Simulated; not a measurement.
**AgI (F-43m): converging a phonon calculation**

Wanted: convergence of the phonons of AgI (F-43m) against cost.

Method: DFT LDA, scalar-relativistic, plane waves, PAW; PAW set soft_1.

Report form: the programs' logs are mostly left out.

The database entry behind the starting cell differs from later determinations by our own check (about 0.3 % short), so it need not match the best structure at ambient conditions.

## 1. The starting structure

The structure is cubic, space group F-43m (No. 216). Conventional cell: a = 6.348 Å, b = 6.348 Å, c = 6.348 Å, α = 90.00°, β = 90.00°, γ = 90.00°. Nearest to Ag lie 4 I at 2.75 Å. Nearest to I lie 4 Ag at 2.75 Å. Farther neighbours and most contacts between anions are not listed.

## 2. Tight relaxation

The k mesh is raised to 12×12×12 since a zone-centre run on the first mesh warned that it was too coarse for the force constants, and the cell is relaxed again on it.

input.yaml

```yaml
crystal:
  lattice:
    - [0.0, 3.1740386825, 3.1740386825]
    - [3.1740386825, 0.0, 3.1740386825]
    - [3.1740386825, 3.1740386825, 0.0]
  atoms:
    - { symbol: Ag, position: [0.0, 0.0, 0.0] }
    - { symbol: I, position: [0.25, 0.25, 0.25] }
kpoints:
  mp_grid: { grid: [12, 12, 12] }
hamiltonian:
  xc: lda
  pseudopotentials: { kind: paw, paw: { folder: soft_1 }, xc_functional: pbe }
scf:
  occupations: { method: fixed }
output:
  forces: true
  stress: true
  eigenvalues: true
relax:
  adjacent_minimum: "off"
  f_tol: 0.001
  max_steps: 60
  cell: { stress_tol: 0.01 }
```

Launch:

```console
$ dft run input.yaml --threads 4 --pin off --max-ram 10240MiB --backend cpu --events-out ev --progress --plain --runs-dir out
```

Wall time 3.7 s (4 threads of AMD EPYC 7R13 (Zen 3), shared host); peak memory 0.47 GiB.

Little changed from the start: no atom moved by 0.005 Å and no cell edge by 0.1 %.

Numbers from this step:

```
pressure           : -0.002091 GPa
gap on the k-mesh  : 1.058 eV
volume per atom    : 31.98 Å³
direct gap on mesh : 1.058 eV
```

The forces vanish by symmetry and the pressure is -0.002 GPa, within the tolerances set. The cell now holds 31.98 Å³/atom.

## 3. Phonons on a q mesh

Stability and thermal properties need the whole zone. Linear response on a 4×4×4 q mesh gives force constants as far as a supercell of that size would, and the tensors from the zone-centre run are typed in so that the long-range dipole term is interpolated apart.

input.yaml, the sections that differ from step 2:

```yaml
output:
  eigenvalues: true
phonons:
  method: dfpt
  qmesh: [4, 4, 4]
  temperatures: { t_max: 1000, t_step: 50 }
  qpath:
    path:
      - [[0.0, 0.0, 0.0], [-0.5, -0.5, 0.0], [-0.375, -0.375, 0.25]]
      - [[-0.375, 0.0, 0.375], [0.0, 0.0, 0.0], [0.0, 0.0, 0.5], [-0.5, -0.25, 0.25], [-0.5, -0.5, 0.0]]
    npoints: 10
  non_analytic_term:
    high_frequency_dielectric_tensor: [[5.9302, 0.0, 0.0], [0.0, 5.9302, 0.0], [0.0, 0.0, 5.9302]]
    born_effective_charges:
      - { species: Ag, tensor: [[1.1802, 0.0, 0.0], [0.0, 1.1802, 0.0], [0.0, 0.0, 1.1802]] }
      - { species: I, tensor: [[-1.1802, 0.0, 0.0], [0.0, -1.1802, 0.0], [0.0, 0.0, -1.1802]] }
    source: "zone-centre run at this cell"
# crystal, kpoints, hamiltonian, scf: as in step 2
# relax: removed
```

Wall time 5.5 min (4 threads); peak memory 4.8 GiB.

This step gave:

```yaml
sum_rule_residual_before_enforcement: 1.32e-4 eV/Å²
lowest_frequency_on_the_path: 0 cm⁻¹
point_group: -43m
highest_frequency_on_the_path_or_at_a_solved_wavevector: 138 cm⁻¹
mean_frequency: 86.9 cm⁻¹
debye_temperature_second_moment: 182 K
logarithmic_mean_frequency: 70.3 cm⁻¹
highest_optical_mode_at_the_zone_centre_no_lo_to_term: 117.5 cm⁻¹
lowest_optical_zone_centre_mode: 117.5 cm⁻¹
lowest_mode_on_the_q_mesh_acoustic_modes_at_gamma_apart: 17.23 cm⁻¹
zero_point_energy_per_atom: 16.16 meV
heat_capacity_at_300_k: 24.49 J/(mol atoms K)
vibrational_entropy_at_300_k: 52.28 J/(mol atoms K)
edges_of_the_widest_gap_between_branches_on_path_and_mesh: 99.1, 116.7 cm⁻¹
```

Frequencies (cm⁻¹) solved at each irreducible wavevector; negative means imaginary. Frequencies by wavevector, by row:

| q in reciprocal lattice units | star | mode 1 | mode 2 | mode 3 | mode 4 | mode 5 | mode 6 |
| --- | --- | --- | --- | --- | --- | --- | --- |
| 0 0 0 | 1 | 0 | 0 | 0 | 117.5 | 117.5 | 117.5 |
| 0 0 0.25 | 8 | 17.2 | 17.2 | 61 | 121.8 | 121.8 | 131.6 |
| 0 0 -0.5 | 4 | 20.5 | 20.5 | 83.5 | 125.5 | 125.5 | 133.3 |
| 0 0.25 0.25 | 6 | 24.7 | 24.7 | 66.1 | 126.2 | 126.2 | 128.6 |
| 0 0.25 -0.5 | 24 | 25.8 | 34.9 | 88.2 | 122.8 | 129.8 | 135.7 |
| 0 0.25 -0.25 | 12 | 23 | 36 | 80.4 | 125 | 125.8 | 135.2 |
| 0 -0.5 -0.5 | 3 | 26.7 | 26.7 | 99.1 | 121.1 | 133.8 | 133.8 |
| 0.25 -0.5 -0.25 | 6 | 34.5 | 34.8 | 96.9 | 116.7 | 134.4 | 137.2 |

Interpolated from a 4×4×4 q mesh, with the LO-TO term (at Γ the limit along the path; where Γ stands inside the path, tables give the limit on arrival). The phonon branches at the labelled points (cm⁻¹):

| point | branch 1 | branch 2 | branch 3 | branch 4 | branch 5 | branch 6 |
| --- | --- | --- | --- | --- | --- | --- |
| Γ | 0 | 0 | 0 | 118 | 118 | 130 |
| halfway | 25 | 25 | 66 | 126 | 126 | 129 |
| X | 27 | 27 | 99 | 121 | 134 | 134 |
| halfway | 26 | 31 | 98 | 120 | 133 | 136 |
| U | 26 | 36 | 96 | 120 | 131 | 138 |
| jump to K | 26 | 36 | 96 | 120 | 131 | 138 |
| halfway | 19 | 32 | 67 | 123 | 126 | 131 |
| Γ | 0 | 0 | 0 | 118 | 118 | 130 |
| halfway | 17 | 17 | 61 | 122 | 122 | 132 |
| L | 20 | 20 | 84 | 126 | 126 | 133 |
| halfway | 27 | 34 | 88 | 123 | 129 | 136 |
| W | 34 | 35 | 97 | 117 | 134 | 137 |
| halfway | 31 | 31 | 98 | 119 | 134 | 136 |
| X | 27 | 27 | 99 | 121 | 134 | 134 |

Symmetry leaves 8 wavevectors to solve. The lowest mode among them, the acoustic zeros apart, lies at q = (0, 0, 0.25) and is real, 17.2 cm⁻¹.

## 4. Another q mesh, q mesh 2×2×2

The q mesh is changed to 2×2×2, to see how far the force constants must reach.

input.yaml, as its differences from that of step 3:

```diff
@@ -19,3 +19,3 @@
   method: dfpt
-  qmesh: [4, 4, 4]
+  qmesh: [2, 2, 2]
   temperatures: { t_max: 1000, t_step: 50 }
```

Run time: 50 s. Hardware: 4 threads; peak memory 1.6 GiB; 3.2 min of CPU time.

This step gave:

```yaml
highest_frequency_on_the_path_or_at_a_solved_wavevector: 139 cm⁻¹
mean_frequency: 86.5 cm⁻¹
debye_temperature_second_moment: 181 K
logarithmic_mean_frequency: 69.9 cm⁻¹
lowest_mode_on_the_q_mesh_acoustic_modes_at_gamma_apart: 20.53 cm⁻¹
zero_point_energy_per_atom: 16.09 meV
vibrational_entropy_at_300_k: 52.44 J/(mol atoms K)
edges_of_the_widest_gap_between_branches_on_path_and_mesh: 99.1, 113.6 cm⁻¹
```

Frequencies (cm⁻¹) solved at each irreducible wavevector; negative means imaginary. Frequencies by wavevector, by row:

| q in reciprocal lattice units | star | mode 1 | mode 2 | mode 3 | mode 4 | mode 5 | mode 6 |
| --- | --- | --- | --- | --- | --- | --- | --- |
| 0 0 0 | 1 | 0 | 0 | 0 | 117.5 | 117.5 | 117.5 |
| 0 0 -0.5 | 4 | 20.5 | 20.5 | 83.5 | 125.5 | 125.5 | 133.3 |
| 0 -0.5 -0.5 | 3 | 26.7 | 26.7 | 99.1 | 121.1 | 133.8 | 133.8 |

Interpolated from a 2×2×2 q mesh, rough between the solved points, with the LO-TO term (at Γ the limit along the path; where Γ stands inside the path, tables give the limit on arrival). The phonon branches at the labelled points (cm⁻¹):

| point | branch 1 | branch 2 | branch 3 | branch 4 | branch 5 | branch 6 |
| --- | --- | --- | --- | --- | --- | --- |
| Γ | 0 | 0 | 0 | 118 | 118 | 130 |
| halfway | 19 | 19 | 66 | 126 | 126 | 128 |
| X | 27 | 27 | 99 | 121 | 134 | 134 |
| halfway | 26 | 34 | 97 | 119 | 133 | 136 |
| U | 26 | 44 | 92 | 117 | 131 | 138 |
| jump to K | 26 | 44 | 92 | 117 | 131 | 138 |
| halfway | 17 | 34 | 63 | 122 | 126 | 130 |
| Γ | 0 | 0 | 0 | 118 | 118 | 130 |
| halfway | 15 | 15 | 60 | 122 | 122 | 131 |
| L | 20 | 20 | 84 | 126 | 126 | 133 |
| halfway | 25 | 41 | 85 | 120 | 129 | 137 |
| W | 38 | 40 | 92 | 114 | 135 | 137 |
| halfway | 33 | 33 | 96 | 117 | 135 | 136 |
| X | 27 | 27 | 99 | 121 | 134 | 134 |

The mean frequency is 86.5 cm⁻¹, -0.4 cm⁻¹ against the base run.

The highest branch reaches 139 cm⁻¹ on this path, between K and Γ. No branch goes imaginary on this path.

## 5. Another q mesh, q mesh 3×3×3

The q mesh is changed to 3×3×3, to see how far the force constants must reach.

input.yaml, as its differences from that of step 4:

```diff
@@ -19,3 +19,3 @@
   method: dfpt
-  qmesh: [2, 2, 2]
+  qmesh: [3, 3, 3]
   temperatures: { t_max: 1000, t_step: 50 }
```

Elapsed: 2.4 min, on 4 threads; peak memory 2.8 GiB; 9.3 min of CPU time.

Numbers from this step:

```yaml
highest_frequency_on_the_path_or_at_a_solved_wavevector: 138.1 cm⁻¹
mean_frequency: 86.6 cm⁻¹
debye_temperature_second_moment: 182 K
logarithmic_mean_frequency: 69.4 cm⁻¹
lowest_mode_on_the_q_mesh_acoustic_modes_at_gamma_apart: 19.37 cm⁻¹
zero_point_energy_per_atom: 16.11 meV
vibrational_entropy_at_300_k: 52.60 J/(mol atoms K)
edges_of_the_widest_gap_between_branches_on_path_and_mesh: 99.5, 117.1 cm⁻¹
```

The mean frequency is 86.6 cm⁻¹, -0.3 cm⁻¹ against the base run.

## 6. Another k mesh, k-mesh 4×4×4, q mesh 2×2×2

The k mesh is changed to 4×4×4 on a small fixed q mesh, to find the coarsest that serves.

input.yaml, the sections that differ from step 5:

```yaml
kpoints:
  mp_grid: { grid: [4, 4, 4] }
phonons:
  method: dfpt
  dielectric: true
  rigid_motions: translations
  qmesh: [2, 2, 2]
  temperatures: { t_max: 1000, t_step: 50 }
  qpath:
    path:
      - [[0.0, 0.0, 0.0], [-0.5, -0.5, 0.0], [-0.375, -0.375, 0.25]]
      - [[-0.375, 0.0, 0.375], [0.0, 0.0, 0.0], [0.0, 0.0, 0.5], [-0.5, -0.25, 0.25], [-0.5, -0.5, 0.0]]
    npoints: 10
# crystal, hamiltonian, scf, output: as in step 5
```

The job ended after 12 s (4 threads; peak memory 0.54 GiB).

The run finished; it serves as a test, and its numbers are not taken as the result.

## 7. Another k mesh, k-mesh 6×6×6, q mesh 2×2×2

The k mesh is changed to 6×6×6 on a small fixed q mesh, to find the coarsest that serves.

input.yaml, as its differences from that of step 6:

```diff
@@ -9,3 +9,3 @@
 kpoints:
-  mp_grid: { grid: [4, 4, 4] }
+  mp_grid: { grid: [6, 6, 6] }
 hamiltonian:
```

Run time: 22 s. Hardware: 4 threads; peak memory 0.64 GiB; 79 s of CPU time.

The run finished; it serves as a test, and its numbers are not taken as the result.

## 8. Another k mesh, k-mesh 8×8×8, q mesh 2×2×2

The k mesh is changed to 8×8×8 on a small fixed q mesh, to find the coarsest that serves.

input.yaml, as its differences from that of step 7:

```diff
@@ -9,3 +9,3 @@
 kpoints:
-  mp_grid: { grid: [6, 6, 6] }
+  mp_grid: { grid: [8, 8, 8] }
 hamiltonian:
```

The job ended after 38 s (4 threads; peak memory 0.85 GiB).

Frequencies (cm⁻¹) solved at each irreducible wavevector; negative means imaginary. Frequencies by wavevector, by row:

| q in reciprocal lattice units | star | mode 1 | mode 2 | mode 3 | mode 4 | mode 5 | mode 6 |
| --- | --- | --- | --- | --- | --- | --- | --- |
| 0 0 0 | 1 | 0 | 0 | 0 | 117.5 | 117.5 | 117.5 |
| 0 0 -0.5 | 4 | 20.5 | 20.5 | 83.5 | 125.5 | 125.5 | 133.3 |
| 0 -0.5 -0.5 | 3 | 26.6 | 26.6 | 99.1 | 121.1 | 133.8 | 133.8 |

The highest optical mode at the zone centre (no LO-TO term) is 117.5 cm⁻¹, -0.0 cm⁻¹ against the base run.

The log warns of the k mesh: “the force constants stand on the 8×8×8 k-mesh, whose period is 12.19 times the interband length at k = (0.0000, 0.0000, 0.0000), direct gap 1.058 eV, under 14: take them and everything formed from them as unconverged”.

## 9. Another k mesh, q mesh 2×2×2

The k mesh is changed to 12×12×12 on a small fixed q mesh, to find the coarsest that serves.

input.yaml, as its differences from that of step 8:

```diff
@@ -9,3 +9,3 @@
 kpoints:
-  mp_grid: { grid: [8, 8, 8] }
+  mp_grid: { grid: [12, 12, 12] }
 hamiltonian:
```

Wall time 98 s (4 threads); peak memory 1.7 GiB.

The highest optical mode at the zone centre (no LO-TO term) is 117.5 cm⁻¹, +0.0 cm⁻¹ against the base run.

## 10. Another cutoff, cutoff 170 eV, q mesh 2×2×2

The cutoff is set to 170 eV on a small fixed q mesh.

input.yaml, as its differences from that of step 9:

```diff
@@ -19,4 +19,2 @@
   method: dfpt
-  dielectric: true
-  rigid_motions: translations
   qmesh: [2, 2, 2]
@@ -28 +26,3 @@
     npoints: 10
+basis:
+  ecutwfc: 170
```

Wall time 73 s (4 threads); peak memory 1.8 GiB.

The run finished; it serves as a test, and its numbers are not taken as the result.

## 11. Another cutoff, cutoff 230 eV, q mesh 2×2×2

The cutoff is set to 230 eV on a small fixed q mesh.

input.yaml, as its differences from that of step 10:

```diff
@@ -27,2 +27,2 @@
 basis:
-  ecutwfc: 170
+  ecutwfc: 230
```

The job ended after 34 s (4 threads; peak memory 1.1 GiB; 2.1 min of CPU time).

The run finished; it serves as a test, and its numbers are not taken as the result.

## 12. Another cutoff, cutoff 290 eV, q mesh 2×2×2

The cutoff is set to 290 eV on a small fixed q mesh.

input.yaml, as its differences from that of step 11:

```diff
@@ -27,2 +27,2 @@
 basis:
-  ecutwfc: 230
+  ecutwfc: 290
```

Run time: 49 s. Hardware: 4 threads; peak memory 1.4 GiB.

The run finished; it serves as a test, and its numbers are not taken as the result.

## 13. Another cutoff, cutoff 360 eV, q mesh 2×2×2

The cutoff is set to 360 eV on a small fixed q mesh.

input.yaml, as its differences from that of step 12:

```diff
@@ -27,2 +27,2 @@
 basis:
-  ecutwfc: 290
+  ecutwfc: 360
```

Wall time 60 s (4 threads); peak memory 1.4 GiB.

Frequencies (cm⁻¹) solved at each irreducible wavevector; negative means imaginary. Frequencies by wavevector, by row:

| q in reciprocal lattice units | star | mode 1 | mode 2 | mode 3 | mode 4 | mode 5 | mode 6 |
| --- | --- | --- | --- | --- | --- | --- | --- |
| 0 0 0 | 1 | 0 | 0 | 0 | 117.6 | 117.6 | 117.6 |
| 0 0 -0.5 | 4 | 20.4 | 20.4 | 83.5 | 125.6 | 125.6 | 133.4 |
| 0 -0.5 -0.5 | 3 | 26.5 | 26.5 | 99.1 | 121.1 | 133.9 | 133.9 |

The highest optical mode at the zone centre (no LO-TO term) is 117.6 cm⁻¹, +0.1 cm⁻¹ against the base run.

## 14. Another cutoff, cutoff 550 eV, q mesh 2×2×2

The cutoff is set to 550 eV on a small fixed q mesh.

input.yaml, as its differences from that of step 13:

```diff
@@ -27,2 +27,2 @@
 basis:
-  ecutwfc: 360
+  ecutwfc: 550
```

The job ended after 2.1 min (4 threads; peak memory 2.3 GiB).

Frequencies (cm⁻¹) solved at each irreducible wavevector; negative means imaginary. Frequencies by wavevector, by row:

| q in reciprocal lattice units | star | mode 1 | mode 2 | mode 3 | mode 4 | mode 5 | mode 6 |
| --- | --- | --- | --- | --- | --- | --- | --- |
| 0 0 0 | 1 | 0 | 0 | 0 | 117.5 | 117.5 | 117.5 |
| 0 0 -0.5 | 4 | 20.6 | 20.6 | 83.6 | 125.5 | 125.5 | 133.3 |
| 0 -0.5 -0.5 | 3 | 26.8 | 26.8 | 99.1 | 121.1 | 133.8 | 133.8 |

The highest optical mode at the zone centre (no LO-TO term) is 117.5 cm⁻¹, +0.0 cm⁻¹ against the base run.

## 15. What came out

```
mean frequency, q mesh 2×2×2                                             : 86.5 cm⁻¹
mean frequency, q mesh 3×3×3                                             : 86.6 cm⁻¹
highest optical mode at the zone centre (no LO-TO term), k-mesh 4×4×4    : 117 cm⁻¹
highest optical mode at the zone centre (no LO-TO term), k-mesh 6×6×6    : 117 cm⁻¹
highest optical mode at the zone centre (no LO-TO term), k-mesh 8×8×8    : 117 cm⁻¹
highest optical mode at the zone centre (no LO-TO term), k-mesh 12×12×12 : 118 cm⁻¹
highest optical mode at the zone centre (no LO-TO term), cutoff 170 eV   : 121 cm⁻¹
highest optical mode at the zone centre (no LO-TO term), cutoff 230 eV   : 94.7 cm⁻¹
highest optical mode at the zone centre (no LO-TO term), cutoff 290 eV   : 117 cm⁻¹
highest optical mode at the zone centre (no LO-TO term), cutoff 360 eV   : 118 cm⁻¹
highest optical mode at the zone centre (no LO-TO term), cutoff 550 eV   : 118 cm⁻¹
```

What this shows: Over the whole q mesh series, coarse runs included, the mean frequency runs from 86.5 to 86.9 cm⁻¹; from 2×2×2 on it stays within 0.4 cm⁻¹ of the finest run (4×4×4), against a tolerance of 1.0. Over the whole k mesh series, coarse runs included, the lowest mode on the q mesh (acoustic modes at Γ apart) runs from 18.8 to 20.5 cm⁻¹; from 6×6×6 on all solved modes stay within 0.3 cm⁻¹ of the finest run (12×12×12), against a tolerance of 1.3. Over the whole cutoff series, coarse runs included, the lowest mode on the q mesh (acoustic modes at Γ apart) runs from 13.1 to 43.0 cm⁻¹; from 290 eV on all solved modes stay within 0.8 cm⁻¹ of the finest run (550 eV), against a tolerance of 1.3. All runs share the cell relaxed at the base settings, which is not exactly at rest under another k mesh or cutoff. The program warns that the interpolation holds no quadrupole term, so branches close to Γ can be off in this crystal. Spin-orbit coupling is left out, which can matter for the heavy elements here. The PAW files were made for PBE and serve the other functionals too. These are harmonic frequencies at zero temperature: anharmonic shifts, linewidths and thermal expansion are left out.

[Logs are printed without paths, hosts, clocks, repeated set-up lines and the standing remarks that a program may print on its own settings, such as how far it seeks lower states.]

[Hosts, paths, dates, database ids (printed as entryN), source tags and the programs' standing remarks are cut or masked in the printed files.]
